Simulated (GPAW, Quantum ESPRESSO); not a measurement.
## SrMoO3 (Pm-3m): the O K absorption edge

Aim: the O K edge of SrMoO3 (Pm-3m) by two routes, a Lanczos recursion (XSpectra) and a sum over empty bands (GPAW), to see which features are robust.

Program: Quantum ESPRESSO 7.5. Level of theory: core-hole supercells, plane-wave PAW LDA (first program; GPAW 26.7.0 follows as the second). Results are calculated unless marked as measured.

**1. Starting point**

The structure is cubic, space group Pm-3m (No. 221). Conventional cell: a = 4.081 Å, b = 4.081 Å, c = 4.081 Å, α = 90.00°, β = 90.00°, γ = 90.00°. Nearest to Mo lie 6 O at 2.04 Å. Sr has 12 O at 2.89 Å nearest. O has 2 Mo at 2.04 Å and 4 Sr at 2.89 Å nearest. Farther neighbours and most contacts between anions are not listed.

**2. Ground state of the crystal (Quantum ESPRESSO)**

The ground state comes first: it tells whether the system has a gap, which decides how the excited electron is treated.

The PAW data sets are made with ld1.x, with reconstruction data.

scf.in

```
&control
   calculation='scf', prefix='x', pseudo_dir='../pp', outdir='tmp', tprnfor=.true.
/
&system
   ibrav=0, nat=5, ntyp=4, nbnd=26
   ecutwfc=50, ecutrho=360
   occupations='smearing', smearing='mv', degauss=0.015
/
&electrons
   conv_thr=5.0e-08, electron_maxstep=120
   mixing_beta=0.5
/
ATOMIC_SPECIES
Mo 1.0 Mo.lda-spn-kjpaw.UPF
Sr 1.0 Sr.lda-spn-kjpaw.UPF
O3 1.0 O.lda-n-kjpaw.UPF
O 1.0 O.lda-n-kjpaw.UPF
CELL_PARAMETERS angstrom
  4.08057900 0.00000000 0.00000000
  0.00000000 4.08057900 0.00000000
  0.00000000 0.00000000 4.08057900
ATOMIC_POSITIONS crystal
Mo   0.00000000 0.00000000 0.00000000
Sr   0.50000000 0.50000000 0.50000000
O3   0.00000000 0.00000000 0.50000000
O    0.00000000 0.50000000 0.00000000
O    0.50000000 0.00000000 0.00000000
K_POINTS automatic
7 7 7 0 0 0
```

Command:

```console
$ OMP_NUM_THREADS=1 mpirun --oversubscribe --bind-to none -np 4 pw.x -nk 4 -in scf.in > scf.out
```

The program printed:

```text
     [... banner and references ...]
using ibrav=0 with symmetry is DISCOURAGED, use correct ibrav instead

     G-vector sticks info
     --------------------

     Using Slab Decomposition

     bravais-lattice index     =            0
     lattice parameter (alat)  =       7.7112  a.u.
     unit-cell volume          =     458.5239 (a.u.)^3
     number of atoms/cell      =            5
     number of atomic types    =            4
     number of electrons       =        42.00
     number of Kohn-Sham states=           26
     kinetic-energy cutoff     =      50.0000  Ry
     charge density cutoff     =     360.0000  Ry
     scf convergence threshold =      5.0E-08
     mixing beta               =       0.5000
     number of iterations used =            8  plain     mixing
     Exchange-correlation= SLA  PZ   NOGX NOGC
                           (   1   1   0   0   0   0   0)

     celldm(1)=   7.711177  celldm(2)=   0.000000  celldm(3)=   0.000000
     celldm(4)=   0.000000  celldm(5)=   0.000000  celldm(6)=   0.000000

     crystal axes: (cart. coord. in units of alat)
               a(1) = (   1.000000   0.000000   0.000000 )
               a(2) = (   0.000000   1.000000   0.000000 )
               a(3) = (   0.000000   0.000000   1.000000 )

     reciprocal axes: (cart. coord. in units 2 pi/alat)
               b(1) = (  1.000000  0.000000  0.000000 )
               b(2) = (  0.000000  1.000000  0.000000 )
               b(3) = (  0.000000  0.000000  1.000000 )

     PseudoPot. #1 for Mo:     Pseudo is Projector augmented-wave + core cor, Zval = 14.0

     PseudoPot. #2 for Sr:     Pseudo is Projector augmented-wave + core cor, Zval = 10.0

     ../pp/O.lda-n-kjpaw.UPF
     Pseudo is Projector augmented-wave + core cor, Zval =  6.0
     Shape of augmentation charge: PSQ
     Using radial grid of 1095 points,  4 beta functions with:
                l(1) =   0
                l(2) =   0
                l(3) =   1
                l(4) =   1
     Q(r) pseudized with 0 coefficients

     ../pp/O.lda-n-kjpaw.UPF
     Pseudo is Projector augmented-wave + core cor, Zval =  6.0
     Shape of augmentation charge: PSQ
     Using radial grid of 1095 points,  4 beta functions with:
                l(1) =   0
                l(2) =   0
                l(3) =   1
                l(4) =   1
     Q(r) pseudized with 0 coefficients

     atomic species   valence    mass     pseudopotential
     Mo               14.00     1.00000     Mo( 1.00)
     Sr               10.00     1.00000     Sr( 1.00)
     O3                6.00     1.00000     O ( 1.00)
     O                 6.00     1.00000     O ( 1.00)

     16 Sym. Ops., with inversion, found

   Cartesian axes

     site n.     atom                  positions (alat units)
         1        Mo     tau(   1) = (   0.0000000   0.0000000   0.0000000  )
         2        Sr     tau(   2) = (   0.5000000   0.5000000   0.5000000  )
         3        O3     tau(   3) = (   0.0000000   0.0000000   0.5000000  )
         4        O      tau(   4) = (   0.0000000   0.5000000   0.0000000  )
         5        O      tau(   5) = (   0.5000000   0.0000000   0.0000000  )

     number of k points=    40  Marzari-Vanderbilt smearing, width (Ry)=  0.0150
                       cart. coord. in units 2pi/alat
        k(    1) = (   0.0000000   0.0000000   0.0000000), wk =   0.0058309
        k(    2) = (   0.0000000   0.0000000   0.1428571), wk =   0.0116618
        k(    3) = (   0.0000000   0.0000000   0.2857143), wk =   0.0116618
        k(    4) = (   0.0000000   0.0000000   0.4285714), wk =   0.0116618
        k(    5) = (   0.0000000   0.1428571   0.1428571), wk =   0.0466472
[...]
k(   38) = (   0.4285714   0.4285714   0.1428571), wk =   0.0466472
        k(   39) = (   0.2857143   0.4285714   0.2857143), wk =   0.0932945
        k(   40) = (   0.4285714   0.4285714   0.2857143), wk =   0.0466472

[...]
total energy              =    -730.55051922 Ry
     estimated scf accuracy    <       1.96202415 Ry

     iteration #  3     ecut=    50.00 Ry     beta= 0.50
     Davidson diagonalization with overlap
     ethr =  3.57E-03,  avg # of iterations =  1.9

     total energy              =    -730.87496029 Ry
     estimated scf accuracy    <       0.07488727 Ry

     iteration #  4     ecut=    50.00 Ry     beta= 0.50
     Davidson diagonalization with overlap
     ethr =  1.78E-04,  avg # of iterations =  8.3

     total energy              =    -730.91674480 Ry
     estimated scf accuracy    <       0.01300890 Ry

     iteration #  5     ecut=    50.00 Ry     beta= 0.50
     Davidson diagonalization with overlap
     ethr =  3.10E-05,  avg # of iterations =  7.3

     total energy              =    -730.92022898 Ry
     estimated scf accuracy    <       0.00524551 Ry

[...]
c_bands:  2 eigenvalues not converged
[...]
c_bands:  1 eigenvalues not converged
[...]
total energy              =    -730.92089339 Ry
[...]
iteration # 13     ecut=    50.00 Ry     beta= 0.50
     Davidson diagonalization with overlap
     ethr =  2.27E-09,  avg # of iterations =  3.7

     total energy              =    -730.92089334 Ry
     estimated scf accuracy    <       0.00000083 Ry

     iteration # 14     ecut=    50.00 Ry     beta= 0.50
     Davidson diagonalization with overlap
     ethr =  1.98E-09,  avg # of iterations =  1.4

     total energy              =    -730.92089323 Ry
     estimated scf accuracy    <       0.00000035 Ry

     iteration # 15     ecut=    50.00 Ry     beta= 0.50
     Davidson diagonalization with overlap
     ethr =  8.30E-10,  avg # of iterations =  2.9

     End of self-consistent calculation

          k = 0.0000 0.0000 0.0000 (  2777 PWs)   bands (ev):

   -50.4088 -24.5701 -24.5701 -24.5701 -23.6152  -7.6127  -6.9410  -6.9410
    -5.6057  -5.6057  -5.6057   6.6488   6.6488   6.6488   8.0894   8.0894
     8.0894   8.5850   8.5850   8.5850  10.3950  10.3950  10.3950  13.5951
    13.5953  14.0599

          k = 0.0000 0.0000 0.1429 (  2757 PWs)   bands (ev):

   -50.4084 -24.5814 -24.5696 -24.5696 -23.6115  -7.6187  -6.9358  -6.9013
    -5.6007  -5.6007  -5.5059   6.2672   6.6275   6.6275   7.7695   7.7695
[...]
14.2111  14.5514

          k = 0.0000 0.0000 0.2857 (  2741 PWs)   bands (ev):

[...]
15.0341  15.3259

          k = 0.0000 0.0000 0.4286 (  2750 PWs)   bands (ev):

[...]
15.7140  15.8892

          k = 0.0000 0.1429 0.1429 (  2738 PWs)   bands (ev):

[...]
14.6999  14.8695

[...]
k = 0.4286 0.4286 0.1429 (  2731 PWs)   bands (ev):

[...]
16.5814  16.9247

          k = 0.2857 0.4286 0.2857 (  2726 PWs)   bands (ev):

[...]
16.3395  16.5348

          k = 0.4286 0.4286 0.2857 (  2737 PWs)   bands (ev):

   -50.4063 -24.6185 -24.6182 -24.5990 -23.5866  -6.8354  -6.6230  -6.5614
    -5.7003  -5.5236  -5.4556   4.4832   4.5928   5.1298   5.4444   5.6397
     5.6626   8.6163   8.6471   9.0163  13.1678  13.1869  13.5030  15.9104
    16.3793  16.4442

     the Fermi energy is    12.1384 ev

!    total energy              =    -730.92089331 Ry
     total all-electron energy =    -14890.802583 Ry
     estimated scf accuracy    <          2.5E-10 Ry
     smearing contrib. (-TS)   =      -0.00188192 Ry
     internal energy E=F+TS    =    -730.91901139 Ry

     The total energy is F=E-TS. E is the sum of the following terms:
     one-electron contribution =     -78.94183019 Ry
     hartree contribution      =      64.72138491 Ry
     xc contribution           =     -59.52449889 Ry
     ewald contribution        =    -227.55185056 Ry
     one-center paw contrib.   =    -429.62221666 Ry

     convergence has been achieved in  15 iterations

     Forces acting on atoms (cartesian axes, Ry/au):

     atom    1 type  1   force =     0.00000000    0.00000000    0.00000000
     atom    2 type  2   force =     0.00000000    0.00000000    0.00000000
     atom    3 type  3   force =     0.00000000    0.00000000    0.00000000
     atom    4 type  4   force =     0.00000000    0.00000000    0.00000000
     atom    5 type  4   force =     0.00000000    0.00000000    0.00000000

     Total force =     0.000000     Total SCF correction =     0.000000

     XML data file, charge density, pseudopotentials, collected wavefunctions

=------------------------------------------------------------------------------=
   JOB DONE.
=------------------------------------------------------------------------------=
```

Elapsed: 21 s, on 4 MPI ranks of Arm Neoverse V2, shared host; peak memory 0.13 GiB; 85 s of CPU time.

Absorbing atoms carry a label of their own (element plus a letter or digit), as the spectrum program needs them as separate species.

The mesh shows no gap, so the system is treated as a metal and the core electron is put at the Fermi level (neutral cell).

**3. Spectrum without a core hole, O atom 3 (Quantum ESPRESSO)**

Without a hole the spectrum is the empty density of states of the right symmetry on the absorber, weighted by matrix elements. It needs only the small cell and serves as the baseline.

The absorber has 2 Mo at 2.04 Å (linear, site symmetry 4/mmm).

xspectra.in

```
&input_xspectra
   calculation='xanes_dipole', edge='K'
   prefix='x', outdir='tmp', xiabs=3, xe0=12.1384
   xonly_plot=.false., x_save_file='xanes.sav'
   xniter=3000, xcheck_conv=20, xerror=0.005
   xcoordcrys=.false., xepsilon(1)=1, xepsilon(2)=0, xepsilon(3)=0
/
&plot
   xnepoint=413, xemin=-10, xemax=45, terminator=.true., cut_occ_states=.true.
   xgamma=0.4
/
&pseudos
   filecore='../O.wfc'
/
&cut_occ
   cut_desmooth=0.1, cut_stepl=0.05, cut_stepu=0.05, cut_ierror=1e-5
/
7 7 7 0 0 0
```

Command:

```console
$ OMP_NUM_THREADS=1 mpirun --oversubscribe --bind-to none -np 4 xspectra.x -nk 4 -in xspectra.in > xspectra.out
```

The program printed:

```text
     [... banner and references ...]
Reading input_file

     calculation: xanes_dipole

     xepsilon  [cartesian coordinates]:   1.000000   0.000000   0.000000

     xonly_plot: FALSE
        => complete calculation: Lanczos + spectrum plot

     filecore (core-wavefunction file): ../O.wfc

     main plot parameters:
        cut_occ_states: TRUE
        gamma_mode:  constant
        -> using xgamma [eV]:  0.40
        xemin [eV]: -10.00
        xemax [eV]:  45.00
        xnepoint:  413
        xe0 [eV]:  12.138400 (energy zero read in input file)

[...]
Results of STEP 1 successfully written in x_save_file
     x_save_file name:
     ->  xanes.sav
     x_save_file version:  2

     ... End STEP 1 ...

     ... Begin STEP 2 ...

     The spectrum is calculated using the following parameters:
        xe0 [eV]:   12.1384
        the occupied states are elimintate from the spectrum
        xemin [eV]: -10.00
        xemax [eV]:  45.00
        xnepoint:  413
        constant broadening parameter [eV]:    0.400
        Core level energy [eV]:  -543.1
         (from electron binding energy of neutral atoms in X-ray data booklet)

     Cross-section successfully written in xanes.dat

     ... End STEP 2 ...

                                END JOB XSpectra
```

The job ended after 98 s (4 MPI ranks; peak memory 0.11 GiB; 6.5 min of CPU time).

The O K spectrum, O atom 3, no core hole (energy from the energy zero of the input (xe0, at the border of filled and empty states); intensity scaled to a mean of 1 over the first 20 eV; the points at xe0, where the cut of filled states can leave a spike, are interpolated):

| E (eV) | intensity |
| --- | --- |
| -2.0 | 0.08 |
| -1.5 | 0.11 |
| -1.0 | 0.16 |
| -0.5 | 0.31 |
| 0.0 | 0.80 |
| 0.5 | 1.47 |
| 1.0 | 1.28 |
| 1.5 | 0.74 |
| 2.0 | 0.51 |
| 2.5 | 0.62 |
| 3.0 | 0.79 |
| 3.5 | 1.06 |
| 4.0 | 1.59 |
| 4.5 | 1.87 |
| 5.0 | 1.99 |
| 5.5 | 2.27 |
| 6.0 | 1.89 |
| 6.5 | 1.42 |
| 7.0 | 0.82 |
| 7.5 | 0.54 |
| 8.0 | 0.74 |
| 8.5 | 0.74 |
| 9.0 | 0.66 |
| 9.5 | 0.89 |
| 10.0 | 0.92 |
| 10.5 | 1.01 |
| 11.0 | 1.40 |
| 11.5 | 1.59 |
| 12.0 | 1.44 |
| 12.5 | 1.03 |
| 13.0 | 0.85 |
| 13.5 | 0.67 |
| 14.0 | 0.52 |
| 14.5 | 0.44 |
| 15.0 | 0.44 |
| 15.5 | 0.50 |
| 16.0 | 0.65 |
| 16.5 | 0.78 |
| 17.0 | 0.85 |
| 17.5 | 1.05 |
| 18.0 | 0.93 |
| 18.5 | 0.81 |
| 19.0 | 0.72 |
| 19.5 | 0.74 |
| 20.0 | 0.64 |
| 20.5 | 0.52 |
| 21.0 | 0.42 |
| 21.5 | 0.37 |
| 22.0 | 0.35 |
| 22.5 | 0.29 |
| 23.0 | 0.32 |
| 23.5 | 0.30 |
| 24.0 | 0.35 |
| 24.5 | 0.46 |
| 25.0 | 0.49 |
| 25.5 | 0.50 |
| 26.0 | 0.54 |
| 26.5 | 0.51 |
| 27.0 | 0.53 |
| 27.5 | 0.62 |
| 28.0 | 0.67 |
| 28.5 | 0.75 |
| 29.0 | 0.75 |
| 29.5 | 0.80 |
| 30.0 | 0.84 |
| 30.5 | 0.98 |
| 31.0 | 1.03 |
| 31.5 | 1.16 |
| 32.0 | 1.06 |

Main maxima below 24 eV (height): 0.7 eV (1.58), 5.5 eV (2.28), 8.3 eV (0.79), 9.8 eV (0.97), 11.4 eV (1.60) and 17.6 eV (1.07). A K edge sees empty p states; the first features are O p mixed into the empty d states of the Mo neighbours, and the broad ones above probably into the cations' higher empty bands.

**4. Another broadening**

The final state's lifetime shortens with energy, so measured features broaden above the edge; the saved Lanczos coefficients are redrawn with a width that grows.

xspectra_plot.in

```
&input_xspectra
   calculation='xanes_dipole', edge='K'
   prefix='x', outdir='tmp', xiabs=3, xe0=12.1384
   xonly_plot=.true., x_save_file='xanes.sav'
   xniter=3000, xcheck_conv=20, xerror=0.005
   xcoordcrys=.false., xepsilon(1)=1, xepsilon(2)=0, xepsilon(3)=0
/
&plot
   xnepoint=413, xemin=-10, xemax=45, terminator=.true., cut_occ_states=.true.
   gamma_mode='variable', gamma_energy(1)=4, gamma_energy(2)=25, gamma_value(1)=0.3, gamma_value(2)=2.5
/
&pseudos
   filecore='../O.wfc'
/
&cut_occ
   cut_desmooth=0.1, cut_stepl=0.05, cut_stepu=0.05, cut_ierror=1e-5
/
7 7 7 0 0 0
```

Command:

```console
$ OMP_NUM_THREADS=1 xspectra.x -in xspectra_plot.in > xspectra_plot.out
```

The program printed:

```text
     [... banner and references ...]
Reading input_file
     -------------------------------------------------------------------------

     calculation: xanes_dipole

     xonly_plot: TRUE
        => only the spectrum plot

     main plot parameters:
        cut_occ_states: TRUE
        gamma_mode:  variable
        -> first, constant up to point ( 4.00, 0.30) [eV]
        -> then, linear up to point (25.00, 2.50) [eV]
        -> finally, constant up to xemax
        xemin [eV]: -10.00
        xemax [eV]:  45.00
        xnepoint:  413
[...]
xemin [eV]: -10.00
        xemax [eV]:  45.00
        xnepoint:  413
        energy-dependent broadening parameter:
         -> first, constant up to point ( 4.00, 0.30) [eV]
         -> then, linear up to point (25.00, 2.50) [eV]
         -> finally, constant up to xemax
        Core level energy [eV]:  -543.1
         (from electron binding energy of neutral atoms in X-ray data booklet)

     Cross-section successfully written in xanes.dat

     -------------------------------------------------------------------------
                                END JOB XSpectra
     -------------------------------------------------------------------------
[key lines of the parts left out:]
Fermi level [eV]:  12.4878
```

It took 6.9 s on 1 MPI rank; peak memory 0.05 GiB.

With a Lorentzian half width 0.3 eV up to 4 eV, rising linearly to 2.5 eV at 25 eV, the maxima are 0.7 eV (1.88), 5.4 eV (2.24), 11.4 eV (1.21) and 17.5 eV (0.76).

**5. Supercell without a hole, the energy reference (Quantum ESPRESSO)**

The photon energy needs a difference of total energies, so the cell and mesh of the coming hole run are first run without a hole.

scf.in

```
&control
   calculation='scf', prefix='x', pseudo_dir='../pp', outdir='tmp', tprnfor=.true.
/
&system
   ibrav=0, nat=10, ntyp=3, nbnd=52
   ecutwfc=50, ecutrho=360
   occupations='smearing', smearing='mv', degauss=0.015
/
&electrons
   conv_thr=1.0e-07, electron_maxstep=120
   mixing_beta=0.5
/
ATOMIC_SPECIES
Mo 1.0 Mo.lda-spn-kjpaw.UPF
Sr 1.0 Sr.lda-spn-kjpaw.UPF
O 1.0 O.lda-n-kjpaw.UPF
CELL_PARAMETERS angstrom
  4.08057900 0.00000000 4.08057900
  0.00000000 4.08057900 4.08057900
  0.00000000 -4.08057900 4.08057900
ATOMIC_POSITIONS crystal
Mo   0.00000000 0.00000000 0.00000000
Mo   0.00000000 0.50000000 0.50000000
Sr   0.50000000 0.25000000 0.75000000
Sr   0.50000000 0.75000000 0.25000000
O    0.00000000 0.25000000 0.25000000
O    0.00000000 0.75000000 0.75000000
O    0.00000000 0.25000000 0.75000000
O    0.00000000 0.75000000 0.25000000
O    0.50000000 0.75000000 0.75000000
O    0.50000000 0.25000000 0.25000000
K_POINTS automatic
6 6 6 0 0 0
```

Command:

```console
$ OMP_NUM_THREADS=1 mpirun --oversubscribe --bind-to none -np 4 pw.x -nk 4 -in scf.in > scf.out
```

The program printed:

```text
     [... banner and references ...]
[banner, memory and clock lines left out]
Found identity + (  0.0000 -0.5000 -0.5000) symmetry
     This is a supercell, fractional translations are disabled
     using ibrav=0 with symmetry is DISCOURAGED, use correct ibrav instead

     G-vector sticks info

     bravais-lattice index     =            0
     lattice parameter (alat)  =      10.9053  a.u.
     unit-cell volume          =     917.0478 (a.u.)^3
[...]
atom    3 type  2   force =     0.00000000   -0.00000000   -0.00000000
[...]
atom    9 type  3   force =    -0.00000010   -0.00000000   -0.00000000
     atom   10 type  3   force =     0.00000010    0.00000000    0.00000000

     Total force =     0.000000     Total SCF correction =     0.000012
     SCF correction compared to forces is large: reduce conv_thr to get better values

     XML data file, charge density, pseudopotentials, collected wavefunctions
[key lines of the parts left out:]
!    total energy              =   -1461.84837539 Ry
the Fermi energy is    12.2403 ev
convergence has been achieved in  16 iterations
```

It took 55 s on 4 MPI ranks; peak memory 0.23 GiB.

Reference energy: -405199.470 eV with the cores included.

(Part 1 of 4 ends here.)

[Banner, clock and machine lines of the logs are left out without a mark of their own.]

[Logs are printed without paths, hosts, clocks, repeated set-up lines and the standing remarks that a program may print on its own settings, such as how far it seeks lower states.]

[Hosts, paths, dates, database ids (printed as entryN), source tags and the programs' standing remarks are cut or masked in the printed files.]

[Lists of maxima count a maximum above −3 eV only where it reaches 4 % of the highest in the window and stands out from its surroundings by 2 % of it (1.5 % where it reaches 55 %); shoulders and weaker maxima are passed over, and of the rest the first, up to two pre-edge ones and the few strongest are named.]
